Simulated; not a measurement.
**V_F in MgF2 (P4_2/mnm), charge 0**

One charge state (0) of a vacancy in MgF2 (P4_2/mnm), run in a cell of 72 host atoms with 1 F taken out.

Method: plane-wave PAW DFT, PBEsol; relaxation and single points of a defect supercell.

## (1) Set-up

The cell holds 71 atoms: 24 Mg and 47 F. Cell: a = 9.557 Å, b = 9.557 Å, c = 9.467 Å, α = 90.0°, β = 90.0°, γ = 90.0°. It derives from MgF2 (space group P4_2/mnm). Nearest the centre at fractional (0.402, 0.598, 0.500): Mg25 at 2.05 Å, Mg61 at 2.06 Å, Mg67 at 2.06 Å, F47 at 2.66 Å, F70 at 2.91 Å, F64 at 2.91 Å, F15 at 2.91 Å, F9 at 2.91 Å.

As a file:

```xyz
71
Lattice="9.5571 0.0000 0.0000 0.0000 9.5571 0.0000 0.0000 0.0000 9.4667" Properties=species:S:1:pos:R:3 pbc="T T T"
Mg    2.3893    2.3893    1.5778
Mg    0.0000    0.0000    0.0000
F     3.3284    3.3284    0.0000
F     3.8394    0.9392    1.5778
F     1.4501    1.4501    0.0000
F     0.9392    3.8394    1.5778
Mg    2.3893    2.3893    4.7333
Mg    0.0000    0.0000    3.1556
F     3.3284    3.3284    3.1556
F     3.8394    0.9392    4.7333
F     1.4501    1.4501    3.1556
F     0.9392    3.8394    4.7333
Mg    2.3893    2.3893    7.8889
Mg    0.0000    0.0000    6.3111
F     3.3284    3.3284    6.3111
F     3.8394    0.9392    7.8889
F     1.4501    1.4501    6.3111
F     0.9392    3.8394    7.8889
Mg    2.3893    7.1678    1.5778
Mg    0.0000    4.7785    0.0000
F     3.3284    8.1070    0.0000
F     3.8394    5.7177    1.5778
F     1.4501    6.2287    0.0000
F     0.9392    8.6179    1.5778
Mg    2.3893    7.1678    4.7333
Mg    0.0000    4.7785    3.1556
F     3.3284    8.1070    3.1556
F     1.4501    6.2287    3.1556
F     0.9392    8.6179    4.7333
Mg    2.3893    7.1678    7.8889
Mg    0.0000    4.7785    6.3111
F     3.3284    8.1070    6.3111
F     3.8394    5.7177    7.8889
F     1.4501    6.2287    6.3111
F     0.9392    8.6179    7.8889
Mg    7.1678    2.3893    1.5778
Mg    4.7785    0.0000    0.0000
F     8.1070    3.3284    0.0000
F     8.6179    0.9392    1.5778
F     6.2287    1.4501    0.0000
F     5.7177    3.8394    1.5778
Mg    7.1678    2.3893    4.7333
Mg    4.7785    0.0000    3.1556
F     8.1070    3.3284    3.1556
F     8.6179    0.9392    4.7333
F     6.2287    1.4501    3.1556
F     5.7177    3.8394    4.7333
Mg    7.1678    2.3893    7.8889
Mg    4.7785    0.0000    6.3111
F     8.1070    3.3284    6.3111
F     8.6179    0.9392    7.8889
F     6.2287    1.4501    6.3111
F     5.7177    3.8394    7.8889
Mg    7.1678    7.1678    1.5778
Mg    4.7785    4.7785    0.0000
F     8.1070    8.1070    0.0000
F     8.6179    5.7177    1.5778
F     6.2287    6.2287    0.0000
F     5.7177    8.6179    1.5778
Mg    7.1678    7.1678    4.7333
Mg    4.7785    4.7785    3.1556
F     8.1070    8.1070    3.1556
F     8.6179    5.7177    4.7333
F     6.2287    6.2287    3.1556
F     5.7177    8.6179    4.7333
Mg    7.1678    7.1678    7.8889
Mg    4.7785    4.7785    6.3111
F     8.1070    8.1070    6.3111
F     8.6179    5.7177    7.8889
F     6.2287    6.2287    6.3111
F     5.7177    8.6179    7.8889
```

Screening for the image-charge correction: ε∞ = (2.03, 2.03, 2.06), ε0 = (5.73, 5.73, 4.84), from a response run on this crystal (DFPT, PBEsol) at that run's own cell.

The relaxed host is scaled by +3.0 % along all axes; the dielectric constants are those of the unstrained host.

The cell's shortest repeat is 9.5 Å.

The total moment is held at 1 μB.

## (2) Relaxation, PBEsol

Each atom starts 0.05 Å or so off its site in a random direction: a symmetric start keeps its symmetry, and would miss off-centre moves and Jahn–Teller distortions. Forces are taken at one point at (¼, ¼, ¼). The electron count is odd, so at least one spin is unpaired; this run locks the moment at 1 μB.

Input file q0_M1.relax/input.yaml:

```yaml
crystal:
  lattice:
    - [4.77854967, 0.0, 0.0]
    - [0.0, 4.77854967, 0.0]
    - [0.0, 0.0, 3.15555042]
  atoms:
    - { symbol: Mg, position: [0.5, 0.5, 0.5] }
    - { symbol: Mg, position: [0.0, 0.0, 0.0] }
    - { symbol: F, position: [0.69653738, 0.69653738, 0.0] }
    - { symbol: F, position: [0.80346262, 0.19653738, 0.5] }
    - { symbol: F, position: [0.30346262, 0.30346262, 0.0] }
    - { symbol: F, position: [0.19653738, 0.80346262, 0.5] }
  supercell: [2, 2, 3]
  defects: [{ vacancy: 27 }]
basis:
  ecutwfc: 420
  xc_grid: 2
hamiltonian:
  xc: pbesol
  pseudopotentials: { kind: paw, paw: { folder: soft_1 }, xc_functional: pbe }
kpoints:
  mp_grid: { grid: [1, 1, 1], shift: [0.25, 0.25, 0.25] }
magnetization:
  spin_polarized: true
  initial_magnetization: 1
  spin_locking: { lock_magnetization: hard }
scf:
  occupations: { method: fixed }
  max_iter: 80
output:
  forces: true
  charged_corrections: { epsilon: [2.03, 2.03, 2.06], static_epsilon: [5.73, 5.73, 4.84] }
relax:
  f_tol: 0.02
  max_steps: 80
  random_displacement: { amplitude: 0.05, seed: 3424 }
checkpoint:
  write: "../q0_M1.relax.run"
  compress: false
  write_wavefunctions: true
  write_every: 100000
```

On the command line:

```sh
$ dft run input.yaml --threads 4 --pin off --max-ram 7536MiB --backend cpu --events-out ev --progress --plain --runs-dir out
```

Numbers of over 12 decimals in the logs are rounded to 6 here.

What it wrote:

```text
[... repeated set-up lines and file paths are left out, and long positions are rounded to six places ...]
Engine: dft, x86_64-unknown-linux-gnu
Pseudopotentials: kind: paw
Pseudopotential: Mg, paw, valence charge 10, recommended cutoff 420 eV (normal), soft_1/Mg.paw
Pseudopotential: F, paw, valence charge 7, recommended cutoff 420 eV (normal), soft_1/F.paw
Functional definition: PBEsol
  exchange = pbesol_x
  correlation = pbesol_c
Crystal: 71 atoms, lattice volume = 864.666 Å³
Basis set: ecut = 420 eV, 16959 PW (Γ), exchange–correlation on 128×128×128 points (8 copies of the dense FFT grid, shifted against one another)
Bands: 356, of which v1, the nominal top of the filled ones, is band 285 counted from 1 (284 counted from 0)
Symmetry: 1 space group operations
k-points: 1
Non-local potential: Mg, projectors of the file, l = 0: 3, l = 1: 2, l = 2: 1
Non-local potential: F, projectors of the file, l = 0: 2, l = 1: 2, l = 2: 1
PAW form: soft (Blöchl's): semilocal exchange-correlation on the pseudo side does not see the compensation charge
PAW frozen core: Mg, regenerated for the run's functional, and the local potential with it (the file was generated under x = pbe(κ = 0.804, μ = 0.219515), c = pbe(β = 0.066725))
PAW frozen core: F, regenerated for the run's functional, and the local potential with it (the file was generated under x = pbe(κ = 0.804, μ = 0.219515), c = pbe(β = 0.066725))
PAW one-centre angular grid: Mg, 110 points (default); XC on 64 Gauss nodes
PAW one-centre angular grid: F, 110 points (default); XC on 64 Gauss nodes
Initial density: superposition of atomic densities (chi_scale 0.1, normalization cell, long waves kept (reshape's long-wave potential 0.39 eV rms))
Starting moments: Σ|m| = 1 μB on 71 of 71 sites
Initial wavefunctions: pseudopotential atomic-orbital guess
Functional: x = pbesol(κ = 0.804, μ = 0.123457), c = pbesol(β = 0.046)
SCF iter   1: F=—  HF=-83650.374386 eV  |F-HF|=—  |Δ(HF+E_count)|=         —  Δρ=5.93e-2 (↑5.83e-2 ↓5.93e-2)  dr2=7.93e1  dr2_m=8.06e-2  M=1.000 μB ∫|m|=1.047 μB  β_m=0.30  ethr=3.10e-3  ⟨swp⟩=4.0  Hψ=2116  notcnv=0  defer=136
preconditioner: auto → Resta (q_TF=auto, 2.544 Å⁻¹)  ε∞=3.0  [insulator: Δε(μ)=2.647 eV  Ē_g=17.199 eV  n_scr=250 (ndim 8)  ℏωp=24.5 eV  f_vac=0.022  ε∞_Penn≈3.0]
spin=Collinear: Resta preconditioning applied to the charge; magnetization (m = ρ↑ − ρ↓) channel mixes plain (no charge-response kernel on spin).
SCF iter   2: F=—  HF=-83632.097616 eV  |F-HF|=—  |Δ(HF+E_count)|=    1.83e1  Δρ=3.33e-2 (↑3.23e-2 ↓3.33e-2)  dr2=2.86e1  dr2_m=4.30e-2  M=1.000 μB ∫|m|=1.036 μB  β_m=0.47  ethr=3.10e-3  ⟨swp⟩=2.0  Hψ=1292  notcnv=0  defer=132
SCF iter   3: F=—  HF=-83624.846100 eV  |F-HF|=—  |Δ(HF+E_count)|=    7.25e0  Δρ=1.08e-2 (↑1.04e-2 ↓1.08e-2)  dr2=4.30e0  dr2_m=5.30e-3  M=1.000 μB ∫|m|=1.040 μB  β_m=0.62  ethr=3.10e-3  ⟨swp⟩=3.0  Hψ=1205  notcnv=0  defer=139
SCF iter   4: F=—  HF=-83623.931421 eV  |F-HF|=—  |Δ(HF+E_count)|=   9.15e-1  Δρ=2.31e-3 (↑2.21e-3 ↓2.31e-3)  dr2=1.96e-1  dr2_m=2.35e-4  M=1.000 μB ∫|m|=1.017 μB  β_m=0.72  ethr=7.56e-4  ⟨swp⟩=3.5  Hψ=1319  notcnv=0  defer=139
SCF iter   5: F=—  HF=-83623.950697 eV  |F-HF|=—  |Δ(HF+E_count)|=   1.93e-2  Δρ=8.09e-4 (↑8.09e-4 ↓8.07e-4)  dr2=1.63e-2  dr2_m=4.80e-5  M=1.000 μB ∫|m|=1.012 μB  β_m=0.84  ethr=3.44e-5  ⟨swp⟩=3.5  Hψ=1158  notcnv=0  defer=139
SCF iter   6: F=—  HF=-83623.963580 eV  |F-HF|=—  |Δ(HF+E_count)|=   1.29e-2  Δρ=6.39e-4 (↑6.38e-4 ↓6.39e-4)  dr2=7.93e-3  dr2_m=1.33e-6  M=1.000 μB ∫|m|=1.012 μB  β_m=0.71  ethr=2.86e-6  ⟨swp⟩=2.5  Hψ=963  notcnv=0  defer=139
SCF iter   7: F=—  HF=-83623.964363 eV  |F-HF|=—  |Δ(HF+E_count)|=   7.84e-4  Δρ=7.79e-5 (↑7.62e-5 ↓7.79e-5)  dr2=1.39e-4  dr2_m=4.16e-7  M=1.000 μB ∫|m|=1.012 μB  β_m=0.86  ethr=1.39e-6  ⟨swp⟩=2.0  Hψ=1071  notcnv=0  defer=139
SCF iter   8: F=—  HF=-83623.964672 eV  |F-HF|=—  |Δ(HF+E_count)|=   3.09e-4  Δρ=2.52e-5 (↑2.52e-5 ↓2.49e-5)  dr2=1.25e-5  dr2_m=4.10e-8  M=1.000 μB ∫|m|=1.012 μB  β_m=0.80  ethr=2.44e-8  ⟨swp⟩=2.0  Hψ=959  notcnv=0  defer=139
SCF iter   9: F=-83623.964674 eV  HF=-83623.964675 eV  |F-HF|=9.56e-7  |Δ(HF+E_count)|=   3.26e-6  Δρ=1.26e-5 (↑1.26e-5 ↓1.25e-5)  dr2=3.12e-6  dr2_m=6.52e-9  M=1.000 μB ∫|m|=1.012 μB  ethr=1.76e-9  ⟨swp⟩=3.0  Hψ=1666  notcnv=0
SCF 1 converged in 9 iterations: F = -83623.964674 eV  dr2 = 3.12e-6
  greatest PAW one-centre occupation: 1.000 electrons in one spin orbital (limit 2), on the Mg atom at site 59 (counted from 0), in its partial waves of l = 0
relax step   1: F+E_penalty+E_count = -83623.96467435 eV  Δ(F+E_penalty+E_count) = +0.000e0 eV  max|allowed force component| = 7.236e-1 eV/Å  Δτ_max = 0.0000 Å  (9 SCF iters, dr2 threshold 1.00e-5 eV, accepted)
[... the SCF cycles and remarks between the steps are left out from here to the last step ...]
relax step   2: F+E_penalty+E_count = -83624.35837058 eV  Δ(F+E_penalty+E_count) = -3.937e-1 eV  max|allowed force component| = 5.128e-1 eV/Å  Δτ_max = 0.0571 Å  (5 SCF iters, dr2 threshold 3.27e-5 eV, accepted)
relax step   3: F+E_penalty+E_count = -83624.69418612 eV  Δ(F+E_penalty+E_count) = -3.358e-1 eV  max|allowed force component| = 7.056e-2 eV/Å  Δτ_max = 0.0640 Å  (6 SCF iters, dr2 threshold 1.64e-5 eV, accepted)
SCF iter   1: F=—  HF=-83624.695778 eV  |F-HF|=—  |Δ(HF+E_count)|=         —  Δρ=5.21e-4 (↑5.05e-4 ↓5.21e-4)  dr2=4.35e-3  dr2_m=1.23e-5  M=1.000 μB ∫|m|=1.012 μB  β_m=0.30  ethr=8.41e-6  ⟨swp⟩=5.0  Hψ=1499  notcnv=0  defer=139
SCF iter   2: F=—  HF=-83624.695280 eV  |F-HF|=—  |Δ(HF+E_count)|=   4.98e-4  Δρ=3.69e-4 (↑3.57e-4 ↓3.69e-4)  dr2=2.23e-3  dr2_m=5.45e-6  M=1.000 μB ∫|m|=1.012 μB  β_m=0.65  ethr=7.64e-7  ⟨swp⟩=1.5  Hψ=762  notcnv=0  defer=139
SCF iter   3: F=—  HF=-83624.694843 eV  |F-HF|=—  |Δ(HF+E_count)|=   4.36e-4  Δρ=2.87e-5 (↑2.76e-5 ↓2.87e-5)  dr2=1.35e-5  dr2_m=2.05e-7  M=1.000 μB ∫|m|=1.012 μB  β_m=0.70  ethr=3.93e-7  ⟨swp⟩=2.0  Hψ=1129  notcnv=0  defer=139
SCF iter   4: F=—  HF=-83624.696557 eV  |F-HF|=—  |Δ(HF+E_count)|=   1.71e-3  Δρ=1.47e-5 (↑1.47e-5 ↓1.45e-5)  dr2=3.61e-6  dr2_m=3.91e-8  M=1.000 μB ∫|m|=1.012 μB  β_m=0.72  ethr=2.36e-9  ⟨swp⟩=2.0  Hψ=1125  notcnv=0  defer=132
SCF iter   5: F=—  HF=-83624.696557 eV  |F-HF|=—  |Δ(HF+E_count)|=   5.43e-7  Δρ=3.44e-6 (↑3.44e-6 ↓3.44e-6)  dr2=2.93e-7  dr2_m=1.33e-9  M=1.000 μB ∫|m|=1.012 μB  β_m=0.74  ethr=6.34e-10  ⟨swp⟩=2.0  Hψ=1101  notcnv=0  defer=132
SCF iter   6: F=-83624.696557 eV  HF=-83624.696557 eV  |F-HF|=8.77e-9  |Δ(HF+E_count)|=   4.37e-8  Δρ=7.92e-7 (↑7.62e-7 ↓7.92e-7)  dr2=2.28e-8  dr2_m=8.44e-11  M=1.000 μB ∫|m|=1.012 μB  ethr=1.76e-11  ⟨swp⟩=3.0  Hψ=1858  notcnv=0
SCF 4 converged in 6 iterations: F = -83624.696557 eV  dr2 = 2.28e-8
relax step   4: F+E_penalty+E_count = -83624.69655720 eV  Δ(F+E_penalty+E_count) = -2.371e-3 eV  max|allowed force component| = 5.747e-3 eV/Å  Δτ_max = 0.0115 Å  (6 SCF iters, accepted)
NSCF: frozen V_eff on 1 k-points
the band table was solved once a step of the walk had ended and its energy, with any forces and stress, was formed, with the checks that follow a solve (2969 applications of the Hamiltonian). They found nothing against the state; [...]
SCF converged after 6 iterations
Stability checked in part: among states of this total moment the steps that led to this state did not find it unstable. No probe was made; neither looks for a lower state of another moment (fixed_total_moment; see scf.lower_state_search)
Magnetization: 1.0000 μB (285.0000 up, 284.0000 down)
Absolute magnetization: 1.0104 μB (∫|ρ↑−ρ↓|, with the PAW one-centre terms)
Spin contamination: 0.0008 ħ² per cell (⟨S²⟩ above its minimum at these occupations)
Per-site moments (μB) at R_I (Å): [(0.000483137, 0.845016), (8.296077755345801e-5, 0.843843), (0.000440947, 0.846242), [... 68 left out ...]
Free energy (F): -83624.696557 eV
Harris-Foulkes:  -83624.696557 eV  (|F-HF|=8.77e-9)
Internal energy: -83624.696557 eV  (E = F + TS)
E sigma→0 (E₀):  -83624.696557 eV
Fermi energy:    6.465555 (↑ 6.465555, ↓ 1.210872) eV
--- Per-component energies (eV) ---
  E_band       = -10381.613679
  E_kinetic    = 10997.392758
  E_local      = -68446.877446  (includes V_loc(G=0)·N_el)
  E_nonlocal   = 8793.286713
  E_hartree    = 24084.335014
  E_xc         = -4214.011811
  E_vxc        = -5441.802277  (∫ρ·V_xc dr)
  E_paw        = -16278.615414  (= ΣΔE_a)
  E_vpaw       = -4452.330170  (= ΣTr[D̂ρ^β])
  E_aug_tail   = 0.036542  (compensation charges beyond the density's cutoff)
  E_ewald      = -38563.650415
  E_core_change = 3.407501  (= ΣΔE_core)
  E_smearing   = -0.000000  (= −TS)
  E_closure    = 0.000000  (closes the sum)
  Σ components = -83624.696557   (vs F -83624.696557, Δ=0.00e0)
--- Forces (eV/Å), atoms counted from 1 ---
  atom   1  Mg     0.00210642     0.00156651     0.00139715
  atom   2  Mg    -0.00066523     0.00024499     0.00007715
  [... 6 atoms left out ...]
  atom   9  F     -0.00288880     0.00100428    -0.00097346
  [... 5 atoms left out ...]
  atom  15  F     -0.00125196     0.00115965     0.00041435
  [... 9 atoms left out ...]
  atom  25  Mg    -0.00403748     0.00503945    -0.00258597
  [... 2 atoms left out ...]
  atom  28  F      0.00396936    -0.00032637     0.00436776
  [... 3 atoms left out ...]
  atom  32  F      0.00012333    -0.00375049    -0.00414204
  [... 1 atom left out ...]
  atom  34  F      0.00493613    -0.00005798    -0.00465126
  [... 12 atoms left out ...]
  atom  47  F      0.00574892    -0.00553995     0.00036072
  [... 13 atoms left out ...]
  atom  61  Mg     0.00015506    -0.00020058     0.00159756
  [... 5 atoms left out ...]
  atom  67  Mg     0.00147066    -0.00065930    -0.00075968
  [... 2 atoms left out ...]
  atom  70  F     -0.00066075     0.00033526     0.00113449
  [... 1 atom left out ...]
  max |Σ_I F_I| component: 1.44e-4 eV/Å
--- Band table (eV) ---
  k-point 0 ↑: bands = ["-69.6437", "-69.6230", "-69.6221", "-69.5286", [... 348 left out ...] "16.1355", "16.1664", "16.2168", "16.2373"]
  k-point 0 ↓: bands = ["-69.6268", "-69.6029", "-69.6021", "-69.5275", [... 348 left out ...] "16.1648", "16.1861", "16.2424", "16.2851"]
--- Relaxed structure (4 steps of the walk, 4 accepted, 0 SCFs on fresh bases) ---
  F+E_penalty+E_count = -83624.69655720 eV   max|allowed force component| = 5.747e-3 eV/Å
  atoms:
    - { symbol: Mg, position: [0.249252, 0.249920, 0.166063] }
    - { symbol: Mg, position: [0.000260, -0.000276, -0.000294] }
    [... 6 atoms left out ...]
    - { symbol: F, position: [0.347865, 0.346359, 0.331700] }
    [... 5 atoms left out ...]
    - { symbol: F, position: [0.347818, 0.346420, 0.667734] }
    [... 9 atoms left out ...]
    - { symbol: Mg, position: [0.242223, 0.757727, 0.499774] }
    [... 2 atoms left out ...]
    - { symbol: F, position: [0.150437, 0.655212, 0.333188] }
    [... 3 atoms left out ...]
    - { symbol: F, position: [0.344786, 0.849523, 0.666295] }
    [... 1 atom left out ...]
    - { symbol: F, position: [0.150428, 0.655198, 0.666323] }
    [... 12 atoms left out ...]
    - { symbol: F, position: [0.596056, 0.403910, 0.499712] }
    [... 13 atoms left out ...]
    - { symbol: Mg, position: [0.503343, 0.496627, 0.328213] }
    [... 5 atoms left out ...]
    - { symbol: Mg, position: [0.503278, 0.496685, 0.671197] }
    [... 2 atoms left out ...]
    - { symbol: F, position: [0.653513, 0.652227, 0.667712] }
    [... 1 atom left out ...]
```

The job ended after 3.9 min (4 threads of AMD EPYC 7571, shared host; peak memory 3.3 GiB; 15 min of CPU time).

The steps of the relaxation:

| step | energy less that of the first step (eV) | largest force component (eV/Å) |
| --- | --- | --- |
| 1 | 0.0000 | 0.7236 |
| 2 | -0.3937 | 0.5128 |
| 3 | -0.7295 | 0.0706 |
| 4 | -0.7319 | 0.0057 |

The atoms that moved most (Å, from the sites as typed, ahead of the random displacement, the mean shift of all atoms taken out):

| atom | dx | dy | dz | length |
| --- | --- | --- | --- | --- |
| Mg25 | -0.070 | 0.069 | 0.000 | 0.098 |
| Mg61 | 0.037 | -0.037 | -0.046 | 0.069 |
| Mg67 | 0.036 | -0.036 | 0.046 | 0.068 |
| F29 | -0.039 | 0.039 | 0.000 | 0.055 |
| F22 | 0.018 | -0.019 | -0.015 | 0.031 |
| F33 | 0.019 | -0.019 | 0.016 | 0.031 |
| F28 | -0.008 | 0.029 | 0.001 | 0.030 |
| F34 | -0.008 | 0.029 | -0.001 | 0.030 |

The largest force component ends at 0.0057 eV/Å, within the tolerance of 0.02 eV/Å. The energy fell by 0.73 eV, counted from the randomly displaced start.

Neighbours of the ideal centre at the end:

| atom | distance (Å) |
| --- | --- |
| Mg67 | 2.124 |
| Mg61 | 2.129 |
| Mg25 | 2.156 |
| F47 | 2.627 |
| F32 | 2.922 |
| F34 | 2.923 |
| F27 | 2.925 |
| F28 | 2.925 |
| F70 | 2.929 |
| F15 | 2.929 |
| F64 | 2.932 |
| F9 | 2.933 |

[end of part 1 of 2]

[Logs are printed without paths, hosts, clocks, repeated set-up lines and the standing remarks that a program may print on its own settings, such as how far it seeks lower states.]

[Hosts, paths, dates, database ids (printed as entryN), source tags and the programs' standing remarks are cut or masked in the printed files.]

[A defect's name tells the site on which it was built; relaxed atoms can leave that site.]

[For some hosts the program warned that the k-mesh of the response run may be too coarse for force constants and the static dielectric constant; such warnings are not shown here.]
